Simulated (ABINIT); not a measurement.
## Li2HN (R3m): G0W0 with ABINIT, start to end

How does a plane-wave GW calculation on Li2HN (R3m) run from the first input to the gap?

Method: PBEsol and many-body steps on it, plane waves, in ABINIT 10.8.3.

## (1) Starting point

It takes space group R3m (No. 160, trigonal). The conventional cell has a = 3.603 Å, b = 3.603 Å, c = 9.097 Å, α = 90.00°, β = 90.00°, γ = 120.00°. Nearest to Li lie 1 H at 1.76 Å and 3 N at 2.09 Å. Nearest to Li lie 4 N at 2.07 to 2.29 Å and 3 H at 2.08 Å. Nearest to H lie 1 N at 1.03 Å and 4 Li at 1.76 to 2.08 Å. N has 1 H at 1.03 Å and 7 Li at 2.07 to 2.29 Å nearest. Farther neighbours and most contacts between anions are not listed.

The cell and positions are those that the Materials Project relaxed with its own functionals (PBE, PBE+U or r2SCAN), kept fixed.

## (2) Ground state

This step: ABINIT 10.8.3; DFT, PBEsol, plane waves, norm-conserving pseudopotentials.

The ground-state density comes first.

Input file run.abi:

```
acell 3*1.0 Angstrom
rprim 
  1.801550854310 1.040125870694 3.032341226900
  -1.801550854310 1.040125870694 3.032341226900
  0.000000000000 -2.080251741389 3.032341226900
ntypat 3
znucl 3 1 7
natom 4
typat 1 1 2 3
xred 
  0.282210000000 0.282210000000 0.282210000000
  0.747246000000 0.747246000000 0.747246000000
  0.088517000000 0.088517000000 0.088517000000
  0.975026000000 0.975026000000 0.975026000000
pp_dirpath "pseudos"
pseudos "Li.upf, H.upf, N.upf"
ecut 36
ngkpt 8 8 8
nshiftk 1
shiftk 0 0 0
kptopt 1
chksymbreak 0
nband 12
occopt 1
tolvrs 1e-10
nstep 60
prtwf 0
optforces 0
optstress 0
indata_prefix "in"
outdata_prefix "out"
tmpdata_prefix "tmp"
```

Command:

```
> OMP_NUM_THREADS=1 mpirun -n 4 abinit run.abi > log
```

Numbers of over 12 decimals in the logs are rounded to 6 here.

The log of the run:

```text
.Version 10.8.3 of ABINIT. v10.8.2 released Aug 2026.

 Symmetries : space group R3 m (#160); Bravais hR (rhombohedral)
================================================================================
 Values of the parameters that define the memory need of the present run
     intxc =       0    ionmov =       0      iscf =       7    lmnmax =       4
     lnmax =       4     mgfft =      40  mpssoang =       2    mqgrid =    3001
     natom =       4  nloc_mem =       1    nspden =       1   nspinor =       1
    nsppol =       1      nsym =       6    n1xccc =    2501    ntypat =       3
    occopt =       1   xclevel =       2
-    mband =          12        mffmem =           1         mkmem =          17
       mpw =        2393          nfft =       64000          nkpt =          65
================================================================================
  Rough estimation (10% accuracy) of disk space for files :
================================================================================

--------------------------------------------------------------------------------
------------- Echo of variables that govern the present computation ------------
--------------------------------------------------------------------------------
 -outvars: echo values of preprocessed input variables --------
            acell      1.8897261259E+00  1.8897261259E+00  1.8897261259E+00 Bohr

      chksymbreak           0
             ecut      3.60000000E+01 Hartree
-          fftalg         312

              ixc     -116133
              kpt      0.00000000E+00  0.00000000E+00  0.00000000E+00
                       1.25000000E-01  0.00000000E+00  0.00000000E+00
                       2.50000000E-01  0.00000000E+00  0.00000000E+00
                       3.75000000E-01  0.00000000E+00  0.00000000E+00
                       5.00000000E-01  0.00000000E+00  0.00000000E+00
                       1.25000000E-01  1.25000000E-01  0.00000000E+00
                       2.50000000E-01  1.25000000E-01  0.00000000E+00
                       3.75000000E-01  1.25000000E-01  0.00000000E+00
                       5.00000000E-01  1.25000000E-01  0.00000000E+00
   [... 39 further rows ...]
                       5.00000000E-01  2.50000000E-01  2.50000000E-01
                      -3.75000000E-01  2.50000000E-01  2.50000000E-01
                       outvar_i_n : Printing only first  50 k-points.
         kptrlatt        8    0    0      0    8    0      0    0    8
          kptrlen      5.44710035E+01
P           mkmem          17
            natom           4
            nband          12
            ngfft          40      40      40
             nkpt          65
            nstep          60
             nsym           6
           ntypat           3
              occ      2.000000  2.000000  2.000000  2.000000  2.000000  2.000000
                       0.000000  0.000000  0.000000  0.000000  0.000000  0.000000
        optforces           0
        optstress           0
            prtwf           0
            rprim      1.8015508543E+00  1.0401258707E+00  3.0323412269E+00
[...]
spgroup         160

           tolvrs      1.00000000E-10

             xred      2.8221000000E-01  2.8221000000E-01  2.8221000000E-01
[...]
znucl        3.00000    1.00000    7.00000

================================================================================

 chkinp: Checking input parameters for consistency.

================================================================================
== DATASET  1 ==================================================================
-   mpi_nproc: 4, omp_nthreads: 1 (-1 if OMP is not activated)

--- !DatasetInfo
iteration_state: {dtset: 1, }
dimensions: {natom: 4, nkpt: 65, mband: 12, nsppol: 1, nspinor: 1, nspden: 1, mpw: 2393, }
cutoff_energies: {ecut:  36.0, pawecutdg:  -1.0, }
electrons: {nelect:   1.20000000E+01, charge:   0.00000000E+00, occopt:   1.00000000E+00, tsmear:   1.00000000E-02, }

 Real(R)+Recip(G) space primitive vectors, cartesian coordinates (Bohr,Bohr^-1):
 R(1)=  3.4044377  1.9655530  5.7302944  G(1)=  0.1468671  0.0847938  0.0581704
 R(2)= -3.4044377  1.9655530  5.7302944  G(2)= -0.1468671  0.0847938  0.0581704
 R(3)=  0.0000000 -3.9311061  5.7302944  G(3)=  0.0000000 -0.1695876  0.0581704
 Unit cell volume ucvol=  2.3006913E+02 bohr^3
 Angles (23,13,12)=  5.86694919E+01  5.86694919E+01  5.86694919E+01 degrees

 getcut: wavevector=  0.0000  0.0000  0.0000  ngfft=  40  40  40
         ecut(hartree)=     36.000   => boxcut(ratio)=   2.13203

--- Pseudopotential description ------------------------------------------------
- Li Generated using ONCVPSP code by D. R. Hamann
-  3.00000   3.00000  180301                  znucl, zion, pspdat
12 -116133 1 -1 1944                          pspcod,pspxc,lmax,lloc,mmax
     nproj     2     2
  pspatm : epsatm=    2.60875052
         --- l  ekb(1:nproj) -->
[...]
pspatm: atomic psp has been read  and splines computed

- H Generated using ONCVPSP code by D. R. Hamann
-  1.00000   1.00000  180301                  znucl, zion, pspdat
12 -116133 1 -1 1180                          pspcod,pspxc,lmax,lloc,mmax
     nproj     2     1
  pspatm : epsatm=    0.35585368
         --- l  ekb(1:nproj) -->
[...]
1   -0.494138
 pspatm: atomic psp has been read  and splines computed

- N Generated using ONCVPSP code by D. R. Hamann
-  7.00000   5.00000  180301                  znucl, zion, pspdat
12 -116133 1 -1 1058                          pspcod,pspxc,lmax,lloc,mmax
     nproj     2     2
  pspatm : epsatm=    5.26508482
         --- l  ekb(1:nproj) -->
[...]
pspatm: atomic psp has been read  and splines computed

   1.30061274E+02                                ecore*ucvol(ha*bohr**3)
--------------------------------------------------------------------------------

_setup2: Arith. and geom. avg. npw (full set) are    2373.357    2373.347

================================================================================

--- !BeginCycle
iteration_state: {dtset: 1, }
solver: {iscf: 7, nstep: 60, nline: 4, wfoptalg: 0, }
tolerances: {tolvrs: 1.00E-10, }

     iter   Etot(hartree)      deltaE(h)  residm     vres2
 ETOT  1  -25.102022312155    -2.510E+01 5.500E-02 8.992E+02
 ETOT  2  -25.078403084592     2.362E-02 2.980E-03 9.647E+02
 ETOT  3  -25.284138175446    -2.057E-01 4.647E-03 1.137E+01
 ETOT  4  -25.285714979850    -1.577E-03 9.943E-04 9.226E-01
 ETOT  5  -25.285761726560    -4.675E-05 6.713E-04 8.695E-02
 ETOT  6  -25.285776781119    -1.505E-05 6.714E-04 4.955E-03
 ETOT  7  -25.285777146384    -3.653E-07 1.797E-04 6.186E-05
 ETOT  8  -25.285777150023    -3.639E-09 3.333E-04 5.290E-06
 ETOT  9  -25.285777150800    -7.769E-10 6.643E-05 3.814E-07
 ETOT 10  -25.285777150877    -7.678E-11 1.210E-04 1.396E-08
 ETOT 11  -25.285777150880    -2.782E-12 2.156E-05 4.983E-11

 At SCF step   11       vres2   =  4.98E-11 < tolvrs=  1.00E-10 =>converged.

--- !ResultsGS
iteration_state: {dtset: 1, }
comment   : Summary of ground state results
lattice_vectors:
- [  3.4044377,   1.9655530,   5.7302944, ]
- [ -3.4044377,   1.9655530,   5.7302944, ]
- [  0.0000000,  -3.9311061,   5.7302944, ]
lattice_lengths: [   6.94909,    6.94909,    6.94909, ]
lattice_angles: [ 58.669,  58.669,  58.669, ] # degrees, (23, 13, 12)
lattice_volume:   2.3006913E+02
convergence: {deltae: -2.782E-12, res2:  4.983E-11, residm:  2.156E-05, diffor:  0.000E+00, }
etotal    :  -2.52857772E+01
entropy   :   0.00000000E+00
fermie    :   4.93996043E-02
cartesian_stress_tensor: null
pressure_GPa: null
xred      :
- [  2.8221E-01,   2.8221E-01,   2.8221E-01, Li]
- [  7.4725E-01,   7.4725E-01,   7.4725E-01, Li]
- [  8.8517E-02,   8.8517E-02,   8.8517E-02,  H]
- [  9.7503E-01,   9.7503E-01,   9.7503E-01,  N]
cartesian_forces: null
force_length_stats: {min: null, max: null, mean: null, }

 Integrated electronic density in atomic spheres:
 ------------------------------------------------
 Atom  Sphere_radius  Integrated_density
[...]
4        2.00000          5.19233334
================================================================================

 ----iterations are completed or convergence reached----

 Mean square residual over all n,k,spin=   62.608E-09; max=  21.556E-06
 reduced coordinates (array xred) for    4 atoms
       0.282210000000      0.282210000000      0.282210000000
       0.747246000000      0.747246000000      0.747246000000
       0.088517000000      0.088517000000      0.088517000000
       0.975026000000      0.975026000000      0.975026000000
 rms dE/dt=  0.0000E+00; max dE/dt=  0.0000E+00; dE/dt below (all hartree)
    1       0.000000000000      0.000000000000      0.000000000000
    2       0.000000000000      0.000000000000      0.000000000000
    3       0.000000000000      0.000000000000      0.000000000000
    4       0.000000000000      0.000000000000      0.000000000000

 cartesian coordinates (angstrom) at end:
    1      0.000000    -2.8e-13     2.567271
    2     -0.000000    -7.5e-13     6.797715
    3      0.000000    -9e-14     0.805241
    4     -0.000000    -9.7e-13     8.869835
 length scales=  1.889726125908  1.889726125908  1.889726125908 bohr
              =  1.000000000000  1.000000000000  1.000000000000 angstroms
 prteigrs : about to open file out_EIG
 Fermi (or HOMO) energy (hartree) =   0.04940   Average Vxc (hartree)=  -0.33465
 Eigenvalues (hartree) for nkpt=  65  k points:
 kpt#   1, nband= 12, wtk=  0.00195, kpt=  0.0000  0.0000  0.0000 (reduced coord)
  -1.57185   -1.55320   -0.46942   -0.07302    0.04940    0.04940    0.13791    0.29872
   0.35912    0.35912    0.52063    0.58293
 prteigrs : prtvol=0 or 1, do not print more k-points.

--- !EnergyTerms
iteration_state     : {dtset: 1, }
comment             : Components of total free energy in Hartree
kinetic             :  1.80415172424516E+01
hartree             :  6.12271221190737E+00
xc                  : -6.69942451106669E+00
Ewald energy        : -1.37921341827783E+01
psp_core            :  5.65313891782687E-01
local_psp           : -1.93961025971915E+01
non_local_psp       : -1.01276592059849E+01
total_energy        : -2.52857771508797E+01
total_energy_eV     : -6.88061048582389E+02
band_energy         : -7.38486089976988E+00

== END DATASET(S) ==============================================================
================================================================================

 -outvars: echo values of variables after computation  --------
           etotal     -2.5285777151E+01
            nband          12
             nkpt          65
          spgroup         160
 [... the other variables as echoed above ...]

 Calculation completed.
```

Run time: 21 s. Hardware: 4 MPI ranks of Arm Neoverse V1, shared host; peak memory 0.33 GiB.

This step gave:

| Property | Result |
| --- | --- |
| total energy | -688.0610 eV |
| gap | 2.408 eV |
| k of the valence top | 0, 0, 0 |
| k of the conduction bottom | 0, 0, 0 |
| least direct gap | 2.408 eV |

The gap is direct, at Γ.

(Continued in part 2 of 3.)

[Paths, hosts, dates, memory and timing lines, banners, echoed tables and standing remarks are left out of the program output.]

[Logs are printed without paths, hosts, clocks, repeated set-up lines and the standing remarks that a program may print on its own settings, such as how far it seeks lower states.]

[Runs of the session that timed out or met a known fault of the program may be left out.]

[Hosts, paths, dates, database ids (printed as entryN), source tags and the programs' standing remarks are cut or masked in the printed files.]

[G0W0 gaps are taken among the corrected bands and points alone; a level outside them can change the order at an edge.]

[Where the unnamed code stands beside ABINIT at settings called matched, ABINIT's density can come from a denser mesh and the files from another edition; pairs whose starting gaps differed by over 0.03 eV were left out, so agreement reads better than it is.]
